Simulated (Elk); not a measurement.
# Which kernel shows the exciton? All-electron spectra of BeSe (F-43m)

Aim: the absorption spectrum of BeSe (F-43m) from independent particles, RPA, two TDDFT kernels and the Bethe-Salpeter equation.

Calculated with Elk 11.2.3 (patched build); PBE with a scissors shift, linear response and BSE, all-electron APW+lo.

Most raw output is cut from this account.

The database entry behind the starting cell differs from later determinations by our own check (about 1.3 % short), so it need not match the best structure at ambient conditions.

### 1. Set-up

It takes space group F-43m (No. 216, cubic). The conventional cell has a = 5.070 Å, b = 5.070 Å, c = 5.070 Å, α = 90.00°, β = 90.00°, γ = 90.00°. Nearest to Be lie 4 Se at 2.20 Å. Se has 4 Be at 2.20 Å nearest. Farther neighbours and most contacts between anions are not listed.

The cell and positions come from the Crystallography Open Database and are kept as given unless a step says otherwise.

### 2. Ground state

File elk.in:

```
tasks
  0

xctype
  20

rgkmax
  8.5

gmaxvr
  18.0

lmaxapw
  10

lmaxo
  8

nxlo
  2

lorbcnd
  .true.

autolinengy
  .true.

tshift
  .false.

ngridk
  8 8 8

swidth
  0.0005

maxscl
  80

sppath
  './'

avec
  -0.0000000000 4.7904557259 4.7904557259
  4.7904557259 0.0000000000 4.7904557259
  4.7904557259 4.7904557259 -0.0000000000

atoms
  2
  'Be.in'
  1
  0.0000000000 0.0000000000 0.0000000000
  'Se.in'
  1
  0.2500000000 0.2500000000 0.2500000000
```

Started as:

```sh
$ OMP_NUM_THREADS=4 elk > log
```

Run time: 29 s. Hardware: 4 threads of Arm Neoverse V1, shared host; peak memory 0.14 GiB.

Gap 2.53 eV, least direct gap 4.70 eV on this mesh.

### 3. TB09 potential

The TB09 potential is fitted to give wider gaps than a GGA at the cost of a density functional; the difference of the two least direct gaps sets the scissors shift.

elk.in: that of step 2 with these lines changed.

```diff
@@ -4,3 +4,3 @@
 xctype
-  20
+  100 208 12
 
@@ -18,9 +18,3 @@
 
-nxlo
-  2
-
 lorbcnd
-  .true.
-
-autolinengy
   .true.
@@ -37,3 +31,12 @@
 maxscl
-  80
+  35
+
+mixtype
+  3
+
+epspot
+  1.e-5
+
+epsengy
+  1.0
```

Started as:

```sh
$ OMP_NUM_THREADS=4 elk > log
```

Wall time 87 s (4 threads); peak memory 0.15 GiB.

Gap 3.46 eV, least direct gap 5.81 eV on this mesh. The potential's own target was not met, but the gap had settled. The shift taken is 1.119 eV.

### 4. Shifted mesh for spectra

Spectra converge faster on a mesh shifted off the symmetry points, so the states are solved again there.

elk.in: that of step 3 with these lines changed.

```diff
@@ -4,3 +4,3 @@
 xctype
-  100 208 12
+  20
 
@@ -18,3 +18,9 @@
 
+nxlo
+  2
+
 lorbcnd
+  .true.
+
+autolinengy
   .true.
@@ -25,3 +31,3 @@
 ngridk
-  8 8 8
+  4 4 4
 
@@ -31,12 +37,9 @@
 maxscl
-  35
+  80
 
-mixtype
-  3
+vkloff
+  0.05 0.15 0.25
 
-epspot
-  1.e-5
-
-epsengy
-  1.0
+nempty
+  10
```

Started as:

```sh
$ OMP_NUM_THREADS=4 elk > log
```

Elapsed: 42 s, on 4 threads; peak memory 0.15 GiB.

Gap 2.67 eV, least direct gap 4.79 eV on this mesh.

### 5. Independent particles

The simplest spectrum: a sum over transitions, no local fields.

elk.in: that of step 4 with these lines changed.

```diff
@@ -1,3 +1,4 @@
 tasks
-  0
+  120
+  121
 
@@ -33,8 +34,2 @@
 
-swidth
-  0.0005
-
-maxscl
-  80
-
 vkloff
@@ -44,2 +39,20 @@
   10
+
+swidth
+  0.00551
+
+scissor
+  0.04112
+
+gmaxrf
+  2.5
+
+wplot
+  296 100 0
+  0.0 0.5444
+
+optcomp
+  1 1
+  2 2
+  3 3
```

Started as:

```sh
$ OMP_NUM_THREADS=4 elk > log
```

It took 1.6 s on 4 threads; peak memory 0.1 GiB; 4.8 s of CPU time.

ε(0) = 6.36, tallest peak 30.6 at 7.46 eV.

### 6. RPA with local fields

Local fields come in through the Hartree kernel.

elk.in: that of step 5 with these lines changed.

```diff
@@ -1,4 +1,3 @@
 tasks
-  120
-  121
+  320
 
@@ -47,3 +46,3 @@
 gmaxrf
-  2.5
+  1.5
 
@@ -57,2 +56,5 @@
   3 3
+
+fxctype
+  1
```

Started as:

```sh
$ OMP_NUM_THREADS=4 elk > log
```

Elapsed: 3.7 s, on 4 threads; peak memory 0.11 GiB; 13 s of CPU time.

ε(0) = 5.75, tallest peak 24.3 at 7.51 eV.

### 7. Bootstrap kernel

The bootstrap kernel is long-ranged and tied to the screening, and can bind an exciton.

elk.in: that of step 6 with these lines changed.

```diff
@@ -58,3 +58,3 @@
 fxctype
-  1
+  210
```

Started as:

```sh
$ OMP_NUM_THREADS=4 elk > log
```

Elapsed: 3.8 s, on 4 threads; peak memory 0.11 GiB; 14 s of CPU time.

ε(0) = 6.43, tallest peak 29.8 at 6.46 eV.

### 8. Adiabatic LDA kernel

A local kernel lacks the 1/q² term that binds excitons in a solid.

elk.in: that of step 7 with these lines changed.

```diff
@@ -58,3 +58,3 @@
 fxctype
-  210
+  3
```

Started as:

```sh
$ OMP_NUM_THREADS=4 elk > log
```

Wall time 4.8 s (4 threads); peak memory 0.11 GiB; 15 s of CPU time.

ε(0) = 5.89, tallest peak 25.6 at 7.51 eV.

### 9. Inverse dielectric matrix

The static inverse dielectric matrix screens the electron-hole attraction in the next steps.

elk.in: that of step 8 with these lines changed.

```diff
@@ -1,3 +1,3 @@
 tasks
-  320
+  180
 
@@ -46,3 +46,3 @@
 gmaxrf
-  1.5
+  2.5
 
@@ -56,5 +56,2 @@
   3 3
-
-fxctype
-  3
```

Started as:

```sh
$ OMP_NUM_THREADS=4 elk > log
```

It took 47 s on 4 threads; peak memory 0.11 GiB.

### 10. BSE

Light makes an electron and a hole together. The Bethe-Salpeter equation adds their screened attraction and their exchange, in a window of bands around the gap.

elk.in: that of step 9 with these lines changed.

```diff
@@ -1,3 +1,5 @@
 tasks
-  180
+  185
+  186
+  187
 
@@ -57,2 +59,8 @@
 
+nvbse
+  3
+
+ncbse
+  3
+
 sppath
```

Started as:

```sh
$ OMP_NUM_THREADS=4 elk > log
```

Run time: 34 s. Hardware: 4 threads; peak memory 0.12 GiB.

ε(0) = 6.78, tallest peak 31.8 at 5.81 eV; lowest state 5.364 eV.

The ε₂, BSE has structure finer than the step of the table below, so its rows give means over 0.5 eV, whole bins alone (the curve runs from 0 to 14.8 eV). Peaks (eV: height): 5.81: 31.8, 6.86: 17.3.

Broadening 0.15 eV; scissors 1.12 eV from TB09; shifted mesh; transition window only; mean of xx, yy and zz. Limits: finite bands, cutoff and mesh; coarse k mesh; exciton not shown settled in the k mesh. ε₂, BSE against photon energy; means over each step:

photon energy (eV), ε₂, BSE and a bar:
```
      0.5        0.0 
      1.0        0.0 
      1.5        0.1 
      2.0        0.1 
      2.5        0.2 
      3.0        0.2 
      3.5        0.4 
      4.0        0.6 #
      4.5        1.2 #
      5.0        4.6 #####
      5.5       22.7 #########################
      6.0       27.2 ##############################
      6.5       14.5 ################
      7.0       14.2 ################
      7.5        6.7 #######
      8.0        6.0 #######
      8.5        3.0 ###
      9.0        1.7 ##
      9.5        2.1 ##
     10.0        2.3 ###
     10.5        2.5 ###
     11.0        1.9 ##
     11.5        1.5 ##
     12.0        1.0 #
     12.5        0.7 #
     13.0        0.5 #
     13.5        0.3 
     14.0        0.2 
     14.5        0.1
```

### 11. BSE, triplet (no exchange term)

elk.in: that of step 10 with these lines changed.

```diff
@@ -65,2 +65,5 @@
 
+hxbse
+  .false.
+
 sppath
```

Started as:

```sh
$ OMP_NUM_THREADS=4 elk > log
```

Run time: 25 s. Hardware: 4 threads; peak memory 0.12 GiB; 97 s of CPU time.

The lowest triplet lies at 5.296 eV; without spin-orbit coupling triplets are dark, so no spectrum is read.

### 12. BSE, no direct term

elk.in: that of step 11 with these lines changed.

```diff
@@ -65,3 +65,3 @@
 
-hxbse
+hdbse
   .false.
```

Started as:

```sh
$ OMP_NUM_THREADS=4 elk > log
```

Elapsed: 11 s, on 4 threads; peak memory 0.12 GiB.

ε(0) = 5.62, tallest peak 25.0 at 7.56 eV; lowest state 5.920 eV.

### 13. BSE, fewer transitions

elk.in: that of step 12 with these lines changed.

```diff
@@ -60,9 +60,6 @@
 nvbse
-  3
+  2
 
 ncbse
-  3
-
-hdbse
-  .false.
+  2
```

Started as:

```sh
$ OMP_NUM_THREADS=4 elk > log
```

Run time: 25 s. Hardware: 4 threads; peak memory 0.11 GiB.

ε(0) = 5.95, tallest peak 31.5 at 5.91 eV; lowest state 5.372 eV.

### 14. BSE, beyond Tamm-Dancoff

elk.in: that of step 13 with these lines changed.

```diff
@@ -60,6 +60,9 @@
 nvbse
-  2
+  3
 
 ncbse
-  2
+  3
+
+bsefull
+  .true.
```

Started as:

```sh
$ OMP_NUM_THREADS=4 elk > log
```

It took 57 s on 4 threads; peak memory 0.14 GiB.

ε(0) = 6.80, tallest peak 32.1 at 5.76 eV; lowest state 5.363 eV.

### 15. BSE, another G cutoff than the screening file's

elk.in: that of step 14 with these lines changed.

```diff
@@ -48,3 +48,3 @@
 gmaxrf
-  2.5
+  3.5
 
@@ -64,5 +64,2 @@
   3
-
-bsefull
-  .true.
```

Started as:

```sh
$ OMP_NUM_THREADS=4 elk > log
```

Run time: 9.8 s. Hardware: 4 threads; peak memory 0.12 GiB.

The run stopped with an error after 9.8 s.

The program's words: Error(getcfgq): the file is not of this copy's label : EPSINV.OUT make it anew with this program Program received signal SIGSEGV: Segmentation fault - invalid memory reference.

The fault put into this input: another G cutoff than the screening file's.

### 16. The spectra together

All on the shifted 4×4×4 mesh, broadened by 0.15 eV. Times are wall times on 4 threads of Arm Neoverse V1, shared host, good to a factor of about two. BSE times leave out the screening step.

| level | ε(0) | tallest peak (eV) | height | lowest state (eV) | binding (eV) | time |
| --- | --- | --- | --- | --- | --- | --- |
| independent particles | 6.36 | 7.46 | 30.6 | - | - | 1.6 s |
| RPA with local fields | 5.75 | 7.51 | 24.3 | - | - | 3.7 s |
| bootstrap kernel | 6.43 | 6.46 | 29.8 | - | - | 3.8 s |
| adiabatic LDA kernel | 5.89 | 7.51 | 25.6 | - | - | 4.8 s |
| BSE | 6.78 | 5.81 | 31.8 | 5.364 | 0.544 | 34 s |
| BSE, triplet (no exchange term) | - | - | - | 5.296 | 0.612 | 25 s |
| BSE, no direct term | 5.62 | 7.56 | 25.0 | 5.920 | -0.012 | 11 s |
| BSE, fewer transitions | 5.95 | 5.91 | 31.5 | 5.372 | 0.536 | 25 s |
| BSE, beyond Tamm-Dancoff | 6.80 | 5.76 | 32.1 | 5.363 | 0.545 | 57 s |

### 17. Results

```
PBE gap               : 2.53 eV
TB09 gap              : 3.46 eV (loop not fully converged; the shift rests on it)
lowest exciton, BSE   : 5.36 eV (not settled in the k mesh)
kernel nearest to BSE : bootstrap kernel
```

In words: Judged by the weight under ε₂ up to 1 eV above the direct gap, bootstrap kernel comes nearest to BSE (66 % of it); the others hold 43 % (independent particles), 38 % (adiabatic LDA kernel) and 36 % (RPA with local fields). BSE puts the lowest exciton at 5.36 eV, 0.54 eV under the least direct gap on this mesh; one mesh cell's Coulomb term is 0.56 eV, so the binding is not shown settled. Local fields lower ε(0) from 6.36 to 5.75. BSE gives 6.78 from its narrow window of bands, against 5.62 without the direct term. No kernel puts its tallest peak under the direct gap; smaller peaks under it are not judged by this test. The variant «triplet (no exchange term)» moves the lowest state by −0.068 eV. The variant «no direct term» moves the lowest state by +0.557 eV. The variant «fewer transitions» moves the lowest state by +0.009 eV. The variant «beyond Tamm-Dancoff» moves the lowest state by under 1 meV. The mesh is coarse, so peak shapes are jagged and only trends between levels carry over. The shifted mesh breaks the symmetry, so axes that should agree can differ.

[Paths, hosts, dates, memory and timing lines, banners, echoed tables and standing remarks are left out of the program output.]

[Logs are printed without paths, hosts, clocks, repeated set-up lines and the standing remarks that a program may print on its own settings, such as how far it seeks lower states.]

[Runs of the session that timed out or met a known fault of the program may be left out.]

[Hosts, paths, dates, database ids (printed as entryN), source tags and the programs' standing remarks are cut or masked in the printed files.]
